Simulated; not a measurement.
# The hydrogen on a lattice site H_O in K2MoO4 (C2/m) at charge 0

How does the lattice of K2MoO4 (C2/m) respond to H_O at charge 0, and which states lie at the filling edge? The model is a cell of 56 host atoms with 1 O taken out and 1 H put in.

Method: plane-wave PAW DFT, PBEsol; relaxation and single points of a defect supercell.

Report form: the programs' logs are mostly left out.

**1. The starting structure**

The cell holds 56 atoms: 16 K, 8 Mo, 31 O and 1 H. Its edges and angles: a = 9.638 Å, b = 11.282 Å, c = 13.703 Å, α = 44.1°, β = 91.4°, γ = 81.4°. It derives from K2MoO4 (space group C2/m). Nearest the centre at fractional (0.347, 0.728, 0.414): H29 at 0.00 Å, Mo23 at 1.77 Å, K9 at 2.75 Å, K1 at 2.76 Å, O55 at 2.87 Å, K5 at 2.87 Å, O36 at 2.89 Å, O43 at 2.90 Å.

Screening for the image-charge correction: ε∞ = (2.71, 2.75, 2.72), ε0 = principal values (5.40, 6.49, 13.84), from a response run on this crystal (DFPT, PBEsol) at that run's own cell.

The cell's shortest repeat is 9.6 Å.

Spin is on, and the cell's moment is fixed at 1 μB.

**2. Relaxing the atoms, PBEsol**

Each atom starts 0.05 Å or so off its site in a random direction. Forces are taken at one point at (¼, ¼, ¼). The electron count is odd, so at least one spin is unpaired; this run locks the moment at 1 μB.

The input, q0_M1.relax/input.yaml:

```yaml
crystal:
  lattice:
    - [-3.24276049, 6.0559037, 6.76040207]
    - [9.04886798, 0.0, 6.73828767]
    - [12.29162847, 6.0559037, -0.0221144]
  atoms:
    - { symbol: K, position: [0.13761593, 0.62723073, 0.36238407] }
    - { symbol: K, position: [0.13761593, 0.62723073, 0.86238407] }
    - { symbol: K, position: [0.63761593, 0.12723073, 0.36238407] }
    - { symbol: K, position: [0.63761593, 0.12723073, 0.86238407] }
    - { symbol: K, position: [0.36238407, 0.87276927, 0.13761593] }
    - { symbol: K, position: [0.36238407, 0.87276927, 0.63761593] }
    - { symbol: K, position: [0.86238407, 0.37276927, 0.13761593] }
    - { symbol: K, position: [0.86238407, 0.37276927, 0.63761593] }
    - { symbol: K, position: [0.20372179, 0.04731594, 0.29627821] }
    - { symbol: K, position: [0.20372179, 0.04731594, 0.79627821] }
    - { symbol: K, position: [0.70372179, 0.54731594, 0.29627821] }
    - { symbol: K, position: [0.70372179, 0.54731594, 0.79627821] }
    - { symbol: K, position: [0.29627821, 0.45268406, 0.20372179] }
    - { symbol: K, position: [0.29627821, 0.45268406, 0.70372179] }
    - { symbol: K, position: [0.79627821, 0.95268406, 0.20372179] }
    - { symbol: K, position: [0.79627821, 0.95268406, 0.70372179] }
    - { symbol: Mo, position: [0.47504714, 0.29941831, 0.02495286] }
    - { symbol: Mo, position: [0.47504714, 0.29941831, 0.52495286] }
    - { symbol: Mo, position: [0.97504714, 0.79941831, 0.02495286] }
    - { symbol: Mo, position: [0.97504714, 0.79941831, 0.52495286] }
    - { symbol: Mo, position: [0.02495286, 0.20058169, 0.47504714] }
    - { symbol: Mo, position: [0.02495286, 0.20058169, 0.97504714] }
    - { symbol: Mo, position: [0.52495286, 0.70058169, 0.47504714] }
    - { symbol: Mo, position: [0.52495286, 0.70058169, 0.97504714] }
    - { symbol: O, position: [0.41436176, 0.51096924, 0.34694589] }
    - { symbol: O, position: [0.41436176, 0.51096924, 0.84694589] }
    - { symbol: O, position: [0.91436176, 0.01096924, 0.34694589] }
    - { symbol: O, position: [0.91436176, 0.01096924, 0.84694589] }
    - { symbol: H, position: [0.34694589, 0.72772311, 0.41436176] }
    - { symbol: O, position: [0.34694589, 0.72772311, 0.91436176] }
    - { symbol: O, position: [0.84694589, 0.22772311, 0.41436176] }
    - { symbol: O, position: [0.84694589, 0.22772311, 0.91436176] }
    - { symbol: O, position: [0.08563824, 0.98903076, 0.15305411] }
    - { symbol: O, position: [0.08563824, 0.98903076, 0.65305411] }
    - { symbol: O, position: [0.58563824, 0.48903076, 0.15305411] }
    - { symbol: O, position: [0.58563824, 0.48903076, 0.65305411] }
    - { symbol: O, position: [0.15305411, 0.77227689, 0.08563824] }
    - { symbol: O, position: [0.15305411, 0.77227689, 0.58563824] }
    - { symbol: O, position: [0.65305411, 0.27227689, 0.08563824] }
    - { symbol: O, position: [0.65305411, 0.27227689, 0.58563824] }
    - { symbol: O, position: [0.13656592, 0.22467252, 0.36343408] }
    - { symbol: O, position: [0.13656592, 0.22467252, 0.86343408] }
    - { symbol: O, position: [0.63656592, 0.72467252, 0.36343408] }
    - { symbol: O, position: [0.63656592, 0.72467252, 0.86343408] }
    - { symbol: O, position: [0.36343408, 0.27532748, 0.13656592] }
    - { symbol: O, position: [0.36343408, 0.27532748, 0.63656592] }
    - { symbol: O, position: [0.86343408, 0.77532748, 0.13656592] }
    - { symbol: O, position: [0.86343408, 0.77532748, 0.63656592] }
    - { symbol: O, position: [0.47534799, 0.14239928, 0.02465201] }
    - { symbol: O, position: [0.47534799, 0.14239928, 0.52465201] }
    - { symbol: O, position: [0.97534799, 0.64239928, 0.02465201] }
    - { symbol: O, position: [0.97534799, 0.64239928, 0.52465201] }
    - { symbol: O, position: [0.02465201, 0.35760072, 0.47534799] }
    - { symbol: O, position: [0.02465201, 0.35760072, 0.97534799] }
    - { symbol: O, position: [0.52465201, 0.85760072, 0.47534799] }
    - { symbol: O, position: [0.52465201, 0.85760072, 0.97534799] }
  host:
    repeats: [1, 1, 1]
    atoms:
      - { symbol: K, position: [0.13761593, 0.62723073, 0.36238407] }
      - { symbol: K, position: [0.13761593, 0.62723073, 0.86238407] }
      # ... 54 more atoms of the perfect host
basis:
  ecutwfc: 420
  xc_grid: 2
hamiltonian:
  xc: pbesol
kpoints:
  mp_grid: { grid: [1, 1, 1], shift: [0.25, 0.25, 0.25] }
magnetization:
  spin_polarized: true
  initial_magnetization: 1
  spin_locking: { lock_magnetization: hard }
scf:
  occupations: { method: fixed }
  max_iter: 60
output:
  forces: true
  charged_corrections:
    epsilon: [2.71, 2.75, 2.72]
    static_epsilon: [[6.43, 0.0, -0.24], [0.0, 13.84, 0.0], [-0.24, 0.0, 5.46]]
    defect_position: [0.346946, 0.727723, 0.414362]
relax:
  f_tol: 0.02
  max_steps: 80
  random_displacement: { amplitude: 0.05, seed: 4031 }
checkpoint:
  write: "../q0_M1.relax.run"
  compress: false
  write_wavefunctions: true
  write_every: 100000
```

The run is started by

```bash
$ dft run input.yaml --threads 4 --pin off --max-ram 7536MiB --backend cpu --events-out ev --progress --plain --runs-dir out
```

The job ended after 5.1 min (4 threads of Arm Neoverse V2, shared host; peak memory 3.2 GiB; 20 min of CPU time).

Relaxation path:

| step | energy less that of the first step (eV) | largest force component (eV/Å) |
| --- | --- | --- |
| 1 | 0.0000 | 3.7862 |
| 2 | -1.0026 | 0.9694 |
| 3 | -1.2176 | 0.7875 |
| 4 | -1.2720 | 0.4427 |
| 5 | -1.2991 | 0.6027 |
| 6 | -1.3164 | 0.5208 |
| 7 | -1.3282 | 0.2241 |
| 8 | -1.3334 | 0.0391 |
| 9 | -1.3307 | 0.1523 |
| 10 | -1.3354 | 0.0335 |
| 11 | -1.3357 | 0.0187 |

Relaxation step 9 was tried and not accepted.

The atoms that moved most (Å, from the sites as typed, ahead of the random displacement, the mean shift of all atoms taken out):

```
atom      dx      dy      dz  length
 H29  -0.038  -0.062   0.287   0.296
 O55   0.130  -0.147  -0.107   0.224
 K14   0.002   0.168   0.037   0.172
 O43  -0.089  -0.129  -0.071   0.172
 O52  -0.050  -0.142  -0.010   0.151
 O33  -0.025   0.137   0.045   0.147
 O32   0.000   0.128  -0.060   0.141
 O38  -0.121   0.000  -0.052   0.131
```

The largest force component ends at 0.0187 eV/Å, within the tolerance of 0.02 eV/Å. The energy fell by 1.34 eV, counted from the randomly displaced start.

Neighbours of H29 at the end:

```
atom  distance (Å)
Mo23         1.746
 O55         2.641
 O43         2.665
  K9         2.689
  K5         2.792
 O33         2.976
 O36         3.032
  K1         3.056
```

**3. Single point**

The relaxed structure is kept and the sampling changed to a 2×2×2 shifted mesh. This run also reports how far each state near the gap is spread, and the spin density at the nuclei.

The sampling is now a 2×2×2 shifted mesh.

The input, q0_M1.point/input.yaml:

```yaml
crystal:
  checkpoint: "../q0_M1.relax.run"
  host: checkpoint
basis:
  ecutwfc: 420
  xc_grid: 2
hamiltonian:
  xc: pbesol
kpoints:
  mp_grid: { grid: [2, 2, 2], shift: [0.5, 0.5, 0.5] }
magnetization:
  spin_polarized: true
  initial_magnetization: 1
  spin_locking: { lock_magnetization: hard }
scf:
  occupations: { method: fermi_dirac, width: 0.01 }
  max_iter: 60
output:
  forces: true
  eigenvalues: true
  charged_corrections:
    epsilon: [2.71, 2.75, 2.72]
    static_epsilon: [[6.43, 0.0, -0.24], [0.0, 13.84, 0.0], [-0.24, 0.0, 5.46]]
    defect_position: [0.346946, 0.727723, 0.414362]
  eigenstates: { localisation: true }
  populations: true
  efg: {}
checkpoint:
  read: "../q0_M1.relax.run"
  write: "../q0_M1.point.run"
  compress: false
  write_wavefunctions: false
  write_every: 100000
```

The job ended after 2.5 min (4 threads; peak memory 5.4 GiB; 9.3 min of CPU time).

Under PBEsol at a 2×2×2 shifted mesh the largest force component on this structure is 0.03 eV/Å.

States next to the filling edge at the first k-point, on the run's own zero (eigenstates.tsv). The participation number counts the atoms that a state is spread over, of 56; bands count from 0.

```
spin  band  energy (eV)  occupation  participation  largest share on  share
down   215        3.248        1.00           19.0               O56   0.10
down   216        3.273        1.00           20.0               O52   0.10
down   217        3.291        1.00           19.3               O55   0.12
down   218        3.334        1.00           14.2               O36   0.20
down   219        3.363        1.00           14.4               O43   0.18
down   220        3.564        1.00            2.9               O36   0.54
down   221        7.785        0.00            4.3              Mo23   0.44
down   222        7.863        0.00            4.5              Mo23   0.42
down   223        7.893        0.00           22.2              Mo17   0.09
down   224        8.016        0.00           16.3              Mo21   0.18
down   225        8.035        0.00           17.3              Mo21   0.15
  up   216        3.245        1.00           20.0               O36   0.10
  up   217        3.273        1.00           24.1               O32   0.09
  up   218        3.293        1.00           20.8               O31   0.11
  up   219        3.347        1.00           17.7               O49   0.09
  up   220        3.514        1.00            3.1               O36   0.52
  up   221        6.922        1.00            3.4              Mo23   0.49
  up   222        7.617        0.00            3.4              Mo23   0.49
  up   223        7.885        0.00           20.3              Mo19   0.10
  up   224        8.010        0.00           18.6              Mo22   0.12
  up   225        8.029        0.00           16.1              Mo21   0.17
  up   226        8.039        0.00           15.4              Mo19   0.16
```

Under PBEsol at the first k-point of a 2×2×2 shifted mesh, the highest filled state is spin up, spread over 3 of 56 atoms, and the lowest empty one, 0.70 eV above it, is spin up, spread over 3 of 56 atoms.

Valence electrons by atom (Löwdin), nearest atoms first, with the excess over far atoms of the same element, which can also hold differences between inequivalent host sites (the log counts sites from 0):

| atom | distance from the centre (Å) | electrons | excess |
| --- | --- | --- | --- |
| H29 | 0.30 | 1.244 | - |
| Mo23 | 1.85 | 12.849 | 0.387 |
| O55 | 2.78 | 6.712 | 0.005 |
| K9 | 2.81 | 8.197 | 0.008 |
| O43 | 2.84 | 6.707 | 0.000 |
| K1 | 2.88 | 8.187 | -0.002 |
| K5 | 2.96 | 8.200 | 0.011 |
| O36 | 2.97 | 6.764 | 0.057 |

The largest moments in the atoms' spheres: Mo23 0.30, O36 0.09, O55 0.03, O43 0.03, H29 0.01, K14 0.00 μB.

Isotropic hyperfine couplings from the contact spin densities (Fermi contact term with core polarisation, no dipolar part), the largest:

```
atom  isotope  distance from the centre (Å)  contact spin density (e/Å³)  A (MHz)
Mo23     95Mo                          1.85                         1.05    -45.4
 H29       1H                          0.30                      -0.0236    -15.6
 O55      17O                          2.78                       0.0236     -2.1
 O25      17O                          3.10                       0.0199     -1.8
 O36      17O                          2.97                       0.0196     -1.8
 O43      17O                          2.84                       0.0165     -1.5
  K4      39K                          4.99                       0.0358      1.1
  K6      39K                          4.39                       0.0309      1.0
 O38      17O                          3.20                       0.0105     -0.9
 K11      39K                          4.64                       0.0228      0.7
```

**4. A variation**

The first relaxation is repeated from another random start, with a change in its input.

The input, q0_M1.try0/input.yaml:

```yaml
crystal:
  lattice:
    - [-3.24276049, 6.0559037, 6.76040207]
    - [9.04886798, 0.0, 6.73828767]
    - [12.29162847, 6.0559037, -0.0221144]
  atoms:
    - { symbol: K, position: [0.13761593, 0.62723073, 0.36238407] }
    - { symbol: K, position: [0.13761593, 0.62723073, 0.86238407] }
[... 2 atom lines left out ...]
    - { symbol: K, position: [0.36238407, 0.87276927, 0.13761593] }
[... 3 atom lines left out ...]
    - { symbol: K, position: [0.20372179, 0.04731594, 0.29627821] }
[... 4 atom lines left out ...]
    - { symbol: K, position: [0.29627821, 0.45268406, 0.70372179] }
[... 8 atom lines left out ...]
    - { symbol: Mo, position: [0.52495286, 0.70058169, 0.47504714] }
[... 1 atom line left out ...]
    - { symbol: O, position: [0.41436176, 0.51096924, 0.34694589] }
[... 3 atom lines left out ...]
    - { symbol: H, position: [0.34694589, 0.72772311, 0.41436176] }
[... 3 atom lines left out ...]
    - { symbol: O, position: [0.08563824, 0.98903076, 0.15305411] }
[... 2 atom lines left out ...]
    - { symbol: O, position: [0.58563824, 0.48903076, 0.65305411] }
[... 1 atom line left out ...]
    - { symbol: O, position: [0.15305411, 0.77227689, 0.58563824] }
[... 4 atom lines left out ...]
    - { symbol: O, position: [0.63656592, 0.72467252, 0.36343408] }
[... 11 atom lines left out ...]
    - { symbol: O, position: [0.52465201, 0.85760072, 0.47534799] }
    - { symbol: O, position: [0.52465201, 0.85760072, 0.97534799] }
  host:
    repeats: [1, 1, 1]
    atoms:
      - { symbol: K, position: [0.13761593, 0.62723073, 0.36238407] }
      - { symbol: K, position: [0.13761593, 0.62723073, 0.86238407] }
      # ... 54 more atoms of the perfect host
basis:
  ecutwfc: 420
  xc_grid: 2
hamiltonian:
  xc: pbesol
kpoints:
  mp_grid: { grid: [1, 1, 1], shift: [0.25, 0.25, 0.25] }
magnetization:
  spin_polarized: true
  initial_magnetization: 3
  spin_locking: { lock_magnetization: hard }
scf:
  occupations: { method: fixed }
  max_iter: 60
output:
  forces: true
  charged_corrections:
    epsilon: [2.71, 2.75, 2.72]
    static_epsilon: [[6.43, 0.0, -0.24], [0.0, 13.84, 0.0], [-0.24, 0.0, 5.46]]
    defect_position: [0.346946, 0.727723, 0.414362]
relax:
  f_tol: 0.02
  max_steps: 40
  random_displacement: { amplitude: 0.05, seed: 4130 }
```

It took 8.2 min on 4 threads; peak memory 3 GiB; 32 min of CPU time.

The change under test: higher spin. Keys that steer the run, such as step limits, occupations and the start, can differ too, as the input shows.

Step by step:

```csv
step,energy less that of the first step (eV),largest force component (eV/Å)
1,0.0000,3.4582
2,-1.2115,1.3072
3,-1.4745,0.4389
4,-1.5244,0.3238
5,-1.5398,0.1631
6,-1.5466,0.0798
7,-1.5507,0.0807
8,-1.5537,0.1318
9,-1.5586,0.1437
10,-1.5609,0.2558
11,-1.5751,0.2234
12,-1.5899,0.1172
13,-1.5945,0.1256
14,-1.5982,0.0491
15,-1.5989,0.0276
16,-1.5995,0.0249
17,-1.5997,0.0083
```

The atoms that moved most (Å, from the sites as typed, ahead of the random displacement, the mean shift of all atoms taken out):

```
atom      dx      dy      dz  length
 O40   0.379  -0.075   0.149   0.414
 O43  -0.134  -0.367   0.064   0.396
 O36  -0.226  -0.026  -0.265   0.350
 O50   0.129   0.239   0.130   0.301
 H29   0.131   0.198  -0.172   0.293
 O46   0.068  -0.191  -0.056   0.210
  K4   0.057   0.178  -0.049   0.193
 O55  -0.001  -0.154  -0.092   0.180
```

With the change (higher spin) the relaxation ends 3.762 eV above the first.

From the caveats of place-levels on the PBEsol run of this state at a 2×2×2 shifted mesh, each cut to its opening words:

- charge 0 (1 μB): its displacements don't fall off away from the defect: farther atoms stand 0.051 Å off the host's places

The relaxation ends 29 meV an atom lower than the displaced start, with a largest force component of 0.0083 eV/Å.

**5. What came out**

```
charge                                                                 : 0
total moment                                                           : 1.00 μB, locked in the input
energy gained in the first finished relaxation of this state as set up : 1.34 eV, from the randomly displaced start
largest displacement from the ideal sites                              : 0.30 Å
neighbours of H29                                                      : Mo 1.75, O 2.64, O 2.67, K 2.69, K 2.79, O 2.98, O 3.03 Å
move of H29 off its site                                               : 0.30 Å
highest filled state at the first k-point                              : spin up, spread over 3 of 56 atoms
lowest empty state at the first k-point                                : 0.70 eV above it, spin up, spread over 3 of 56 atoms
largest contact hyperfine coupling                                     : -45 MHz (95Mo, Mo23)
```

At charge 0 the cell relaxes by 1.34 eV from its start (a figure that depends in part on that start) in its first finished relaxation; after the last one (PBEsol) atoms stand up to 0.30 Å from the ideal sites; at the first k-point the highest filled state is spread over 3 of 56 atoms and the lowest empty one lies 0.70 eV above it. place-levels (PBEsol) holds charge 0 at 1 μB, and puts (+1/0) at 3.00 eV and (0/−1) at 4.38 eV above the valence top, with a gap of 4.33 eV. The energy fell by 1.336 eV from the randomly displaced start; against the sites as typed, H29 ends farthest off, by 0.30 Å, once the mean shift is taken out. With the change (higher spin) the relaxation ends 3.762 eV above the first. Limits: PBEsol makes the gap too small and tends to spread out bound carriers.

[Logs are printed without paths, hosts, clocks, repeated set-up lines and the standing remarks that a program may print on its own settings, such as how far it seeks lower states.]

[Hosts, paths, dates, database ids (printed as entryN), source tags and the programs' standing remarks are cut or masked in the printed files.]

[A defect's name tells the site on which it was built; relaxed atoms can leave that site.]

[For some hosts the program warned that the k-mesh of the response run may be too coarse for force constants and the static dielectric constant; such warnings are not shown here.]
